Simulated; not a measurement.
# Sb_S (−1) in a 54-atom cell of ZnS (F-43m), part 2 of 2

Wanted: the geometry of Sb_S at charge −1 in ZnS (F-43m), and the states that it brings. We take a cell of 54 host atoms with 1 S taken out and 1 Sb put in.

Plane-wave PAW DFT, r2SCAN; relaxation and single points of a defect supercell at fixed charge in a uniform background.

So far: Set-up; Geometry, r2SCAN.

## 3. Single point

Level of this step: plane-wave PAW DFT, r2SCAN; single point of a charged defect supercell on the structure relaxed with r2SCAN; PAW set soft_1.

The relaxed structure is kept and the sampling changed to a 2×2×2 shifted mesh. This run also reports how far each state near the gap is spread.

The sampling is now a 2×2×2 shifted mesh.

Input file qm1.point/input.yaml:

```yaml
crystal:
  checkpoint: "../qm1.relax.run"
  host: checkpoint
total_charge: -1
basis:
  ecutwfc: 500
  xc_grid: 2
hamiltonian:
  xc: r2scan
  pseudopotentials: { kind: paw, paw: { folder: soft_1 } }
kpoints:
  mp_grid: { grid: [2, 2, 2], shift: [0.5, 0.5, 0.5] }
scf:
  occupations: { method: fermi_dirac, width: 0.01 }
  max_iter: 60
output:
  forces: true
  eigenvalues: true
  charged_corrections:
    epsilon: 6.09
    static_epsilon: 9.21
    defect_position: [0.25, 0.583333, 0.583333]
  eigenstates: { localisation: true }
  populations: true
  band_densities: [{ bands: [v1, v1] }, { bands: [c1, c1] }]
  write_density: true
  write_potential: true
  volumetric_format: npy
  elf: true
checkpoint:
  read: "../qm1.relax.run"
  write: "../qm1.point.run"
  compress: false
  write_wavefunctions: false
  write_every: 100000
```

Command:

```sh
dft run input.yaml --threads 4 --pin off --max-ram 15073MiB --backend cpu --events-out ev --progress --plain --runs-dir out
```

Numbers of over 12 decimals in the logs are rounded to 6 here.

Output:

```text
[...]
crystal.checkpoint: the structure is that of <dir>, a `relax` run, at its step 4: its result, under r2scan at a charge of -1 e; 54 atoms read, 0 with a starting moment; crystal.structure_sha256 for this input is
[...]
Crystal: 54 atoms, lattice volume = 1057.178 Å³
Basis set: ecut = 500 eV, 26813 PW (Γ), exchange–correlation on 180×180×180 points (8 copies of the dense FFT grid, shifted against one another)
Bands: 302, of which v1, the nominal top of the filled ones, is band 248 counted from 1 (247 counted from 0)
Symmetry: 1 space group operations
[...]
k-points: 4 of 8 (time reversal used)
[...]
Stability of the state it starts from, as read at its close in the unpolarized treatment: not read negative (Ritz values of 1 − χ₀K, real part plus size of imaginary part, from 1.0 to 1.8, by its mixing steps under no symmetry)
[...]
SCF iter   8: F=-119886.201410 eV  HF=-119886.201410 eV  |F-HF|=1.24e-7  |Δ(HF+E_count)|=   5.61e-8  Δρ=4.07e-6  dr2=9.97e-8  dr2_τ=2.89e-9  ethr=2.02e-11  ⟨swp⟩=22.5  Hψ=14672  notcnv=0
SCF 1 converged in 8 iterations: F = -119886.201410 eV  dr2 = 9.97e-8
[...]
SCF converged after 8 iterations
Free energy (F): -119886.201410 eV
[...]
Internal energy: -119886.201410 eV  (E = F + TS)
E sigma→0 (E₀):  -119886.201410 eV
Fermi energy:    7.860860 eV
[...]
--- Forces (eV/Å), atoms counted from 1 ---
  atom   1  Zn     0.02499513     0.02588140     0.02287998
  atom   2  S     -0.02687600    -0.02934158    -0.02460298
  [... 1 atom left out ...]
  atom   4  S     -0.01866477    -0.01343848    -0.01943177
  [... 3 atoms left out ...]
  atom   8  S     -0.02278832    -0.02241514    -0.01897428
  [... 1 atom left out ...]
  atom  10  Sb     0.02274857     0.00479860     0.02685466
  [... 1 atom left out ...]
  atom  12  S     -0.02636806    -0.02502109    -0.00842782
  [... 4 atoms left out ...]
  atom  17  Zn     0.05676960    -0.01005867     0.00390085
  [... 10 atoms left out ...]
  atom  28  S     -0.01140828    -0.03256520    -0.03517827
  atom  29  Zn    -0.00467791     0.06648079    -0.01047147
  [... 3 atoms left out ...]
  atom  33  Zn     0.00493594    -0.00549672     0.05434586
  [... 1 atom left out ...]
  atom  35  Zn     0.03481966     0.03521590     0.04014094
  [... 10 atoms left out ...]
  atom  46  S     -0.01756091    -0.01887050    -0.01291209
  [... 8 atoms left out ...]
  max |Σ_I F_I| component: 1.13e-3 eV/Å
--- Charged-cell corrections in eV (Makov–Payne, q = -1.000 e, ε = 6.090 of the electrons, 9.210 with the ions) ---
[...]
E_corr1          = +0.335193  (monopole, q²α_M/2εL)
  F Makov-Payne    = n/a  (the rows are of the electrons' constant alone; dft place-levels tells what screens the charge)
[...]
--- Band table (eV) ---
[...]
[... further k-points left out ...]
--- Löwdin populations: 54 sites ---
  site symbol       q [e]
     0     Zn     10.6793
     1      S      7.1463
  [... 1 atom left out ...]
     3      S      7.1414
  [... 3 atoms left out ...]
     7      S      7.1414
  [... 1 atom left out ...]
     9     Sb     16.5334
  [... 1 atom left out ...]
    11      S      7.1416
  [... 4 atoms left out ...]
    16     Zn     10.7145
  [... 10 atoms left out ...]
    27      S      7.1416
    28     Zn     10.7144
  [... 3 atoms left out ...]
    32     Zn     10.7143
  [... 1 atom left out ...]
    34     Zn     10.7172
  [... 10 atoms left out ...]
    45      S      7.1414
  [... 8 atoms left out ...]
  spilling = 0.010707 (of n_electrons = 496.000000)
--- Band densities, each state counted as filled ---
  window                                       electrons  max residual (eV)  cut levels
  bands: [v1, v1]                               2.000000             3.1e-9           0
  bands: [c1, c1]                               2.000000             2.7e-4           0
```

Elapsed: 2.9 min, on 4 threads of Arm Neoverse V2, shared host; peak memory 7.3 GiB.

Under r2SCAN at a 2×2×2 shifted mesh the largest force component on this structure is 0.07 eV/Å.

From eigenstates.tsv, first k-point; energies on the run's zero. The participation number counts the atoms that a state is spread over, of 54; bands count from 0.

```
spin  band  energy (eV)  occupation  participation  largest share on  share
both   242        5.190        2.00           35.7               S38   0.06
both   243        5.515        2.00           36.4               S54   0.04
both   244        5.515        2.00           36.4               S20   0.04
both   245        6.487        2.00            6.0              Sb10   0.34
both   246        6.791        2.00            6.6              Sb10   0.32
both   247        6.794        2.00            6.6              Sb10   0.32
both   248        8.922        0.00           50.3               Zn1   0.03
both   249        9.590        0.00           47.5              Zn39   0.03
both   250        9.774        0.00           44.3               Zn7   0.04
both   251        9.913        0.00           49.2              Zn35   0.04
both   252        9.920        0.00           49.2              Zn15   0.03
```

Under r2SCAN at the first k-point of a 2×2×2 shifted mesh, the highest filled state is spread over 7 of 54 atoms, and the lowest empty one, 2.13 eV above it, is spread over 50 of 54 atoms.

Löwdin populations of the atoms near the centre, and their excess over far atoms of the same element, which can also hold differences between inequivalent host sites (the log counts sites from 0):

```csv
atom,distance from the centre (Å),electrons,excess
Sb10,0.01,16.533,-
Zn35,2.44,10.717,0.041
Zn29,2.45,10.714,0.038
Zn17,2.46,10.714,0.038
Zn33,2.46,10.714,0.038
S4,3.86,7.141,-0.004
S46,3.86,7.141,-0.004
S8,3.86,7.141,-0.004
```

Smooth density of the highest filled band in the ac plane at fractional y = 0.583, through the centre, with atoms of S and Sb within 0.45 Å of it.

Ten steps, logarithmic in the rise over the least value, from '_' (0.00 × 1e-2 Å⁻³) to '@' (9.10 × 1e-2 Å⁻³), each cell a mean:
```
__________..--====--..__________......________..::==**%%##++....
--..________....::::..__________....____________..::==++++::==++
++--..______::======--..______________......__________..--**%%##
++--..__..__..--==++==::..____________..::..__________..--**####
--..::------::....::::..________________..____________..::--====
--==++******++==::..____________________________________....__..
==++####%%%%##**++--..__________________________________..____::
==**##%%@@@@@@%%**++--..______..::::..________....::::__..::....
::++**%%@@@@%%%%**====--..____::====::..::......::--==--..----..
..::++**######@@@@**++++==::....--==::::==--::..::--==++==::++==
--..::==++++==**@@@@####**==::....--::..--==::....::--====::==++
--..__..::--++**##%%@@@@%%**==::__....__..--::..____..::::..::--
....______::==**%%@@@@@@%%##++::..__________..__________..____..
____________::++##%%@@@@%%##++::________________________________
________......::==**######**==..::::....________________________
________..--==--::--++****++::--++**++--..__________......______
________..--++**++--..::--::..==##%%##++..__________..::::..____
____________::--==++--..____..==**##**------::..______....______
..______..::--++==--::::......::==++--++####++--..__________..::
..________::--++**++--..______......::**%%%%**==::__________..::
__________..::--==++==::____________..==******==::..____________
__________....::::----::..____________::--====--::::::....______
________..::::::::::......______________......::::======--::____
________..::====--::....________..__________....--++**##**==..__
```
Columns run along a (11.4 Å), rows up along c (11.4 Å). Atoms in or near the plane, at fractional coordinates: S at (0.25, 0.25), Sb at (0.25, 0.58), S at (0.25, 0.92), S at (0.59, 0.24), S at (0.59, 0.58), S at (0.58, 0.92), S at (0.92, 0.25), S at (0.91, 0.58), S at (0.91, 0.92).

Smooth density of the lowest empty band in the ac plane at fractional y = 0.583, through the centre, with atoms of S and Sb within 0.45 Å of it.

Ten steps, logarithmic in the rise over the least value, from '_' (0.10 × 1e-3 Å⁻³) to '@' (8.80 × 1e-3 Å⁻³), each cell a mean:
```
**####**++**##%%%%**--==****++**@@@@@@%%**==++++==--**%%%%%%##++
==++**++==**%%%%####++--==++==++%%@@%%%%@@**--++++==++##%%##%%##
**--------++%%@@@@%%**--==++==--**@@@@@@@@##----++++==**##%%@@@@
##==......::++##%%%%**====++++==--++%%@@@@##==--==++++==++##%%%%
==--..........::======++++****++++----++****++++++++**++++====++
--::::......______::==++********++++==++++**********++++++++++==
==--::::....::::::--==++******++======++******##****++====++++++
==--::::..::----------==++++++++++++==--==++++****++============
::::::::::::::--======--------==##%%##**++----====--++####%%##++
++....::----------====--::..__==%%@@%%##%%**::......++%%%%##@@%%
##--....::--====--------::..__::**@@@@%%%%##==..__..--##%%%%%%@@
**==::::::----==----::::::..____--**##%%##**==--::::::==**######
++++++==--::::::--::::............::====++++++======------==++++
######**==--......::::::::........::==++**####****++======++**##
%%%%%%##++--::..__..::::::::::::::::--**##########++++======**##
####%%##++++****++::--====--::==**##++==**########++++####++==**
**######++**%%@@@@##--==++++--==%%@@@@##++**####**==++%%@@%%##==
==++**++==**%%%%%%%%**--++++++--##@@%%%%%%++++****==++%%@@%%%%%%
##======--==##%%%%####--==++++==++##%%##%%##==--======##@@@@%%@@
##++====--::==##%%##**====++**++++++**##%%##++....----==**%%%%%%
++++++====--::::======++++++****++++======++==::__..::--========
**##**++==--::____--==********++++++++++==--::::......::==++****
######**++----::..::==**####**==--::--++++++--::::::::::::==**##
######**++==****++::--++******++****++====++++==::--++##**++++##
```
Columns run along a (11.4 Å), rows up along c (11.4 Å). Atoms in or near the plane, at fractional coordinates: S at (0.25, 0.25), Sb at (0.25, 0.58), S at (0.25, 0.92), S at (0.59, 0.24), S at (0.59, 0.58), S at (0.58, 0.92), S at (0.92, 0.25), S at (0.91, 0.58), S at (0.91, 0.92).

Valence density in the ac plane at fractional y = 0.583, through the centre, with atoms of S and Sb within 0.45 Å of it. It is the smooth field of the valence electrons, not physical close to the nuclei.

Ten steps, logarithmic in the rise over the least value, from '0' (0 e/Å³) to '9' (12 e/Å³), each cell a mean:
```
22223444443222234444322223454443
31112443344211134434432112344344
32001244444310013444442100234444
32000023444310001244442100013444
21000001233210000023332100001233
21100001122211000011222100000122
33211111123332111111233211111123
33222344322332223333233322333322
22223478743222234444432223444443
21112479984221124433442112344344
31001258996321012444443101234444
32000124665321001234443100023444
21000011233221000012332100001233
22100001122221000001222100000122
33211111122321111111233211111112
33322333222332223332233322333322
22223444443222234444332222344443
32112443344211124433432112344344
32101244344310013443443100234444
32100123444310001244443100013444
32100001233210000023332100001233
22100000122211000011222100000122
33211111123332111111233211111122
33322333323332223332233322333322
```
Columns run along a (11.4 Å), rows up along c (11.4 Å). Atoms in or near the plane, at fractional coordinates: S at (0.25, 0.25), Sb at (0.25, 0.58), S at (0.25, 0.92), S at (0.59, 0.24), S at (0.59, 0.58), S at (0.58, 0.92), S at (0.92, 0.25), S at (0.91, 0.58), S at (0.91, 0.92).

From the caveats of place-levels on the r2SCAN run of this state at a 2×2×2 shifted mesh, each cut to its opening words:

- charge −1: its alignment with the host at atomic sites is doubtful: the mean over the far sites moves by +0.0895 eV from their farther parts to their nearer, more than [...]

## 4. What came out

```
charge                                                                 : −1
total moment                                                           : none, the run has no spin polarisation
energy gained in the first finished relaxation of this state as set up : 1.15 eV, from the randomly displaced start
largest displacement from the ideal sites                              : 0.13 Å
neighbours of Sb10                                                     : Zn 2.45, Zn 2.45, Zn 2.46, Zn 2.46, S 3.85, S 3.85, S 3.85, S 3.87, S 3.87, S 3.87, S 3.87, S 3.87, S 3.87, S 3.87 Å
correction by place-levels, image charge and alignment (r2SCAN)        : 0.05 eV
move of Sb10 off its site                                              : 0.01 Å
highest filled state at the first k-point                              : spread over 7 of 54 atoms
lowest empty state at the first k-point                                : 2.13 eV above it, spread over 50 of 54 atoms
```

In words: At charge −1 the cell relaxes by 1.15 eV from its start (a figure that depends in part on that start) in its first finished relaxation; after the last one (r2SCAN) atoms stand up to 0.13 Å from the ideal sites; at the first k-point the highest filled state is spread over 7 of 54 atoms and the lowest empty one lies 2.13 eV above it. place-levels (r2SCAN) holds charge −1 at 0 μB, and puts (0/−1) at 1.16 eV above the valence top, with a gap of 2.70 eV. The energy fell by 1.155 eV from the randomly displaced start; against the sites as typed, Zn33 ends farthest off, by 0.13 Å, once the mean shift is taken out. Against a neutral run at the same places, place-levels reads the difference in charge as narrow (1.27 Å where it is widest against the cell, wide from 1.62 Å); the carrier so read can be that of either run. Limits: r2SCAN makes the gap too small and tends to spread out bound carriers; spin–orbit coupling, which can matter with heavy atoms, is left out.

[Logs are printed without paths, hosts, clocks, repeated set-up lines and the standing remarks that a program may print on its own settings, such as how far it seeks lower states.]

[Hosts, paths, dates, database ids (printed as entryN), source tags and the programs' standing remarks are cut or masked in the printed files.]

[A defect's name tells the site on which it was built; relaxed atoms can leave that site.]

[For some hosts the program warned that the k-mesh of the response run may be too coarse for force constants and the static dielectric constant; such warnings are not shown here.]
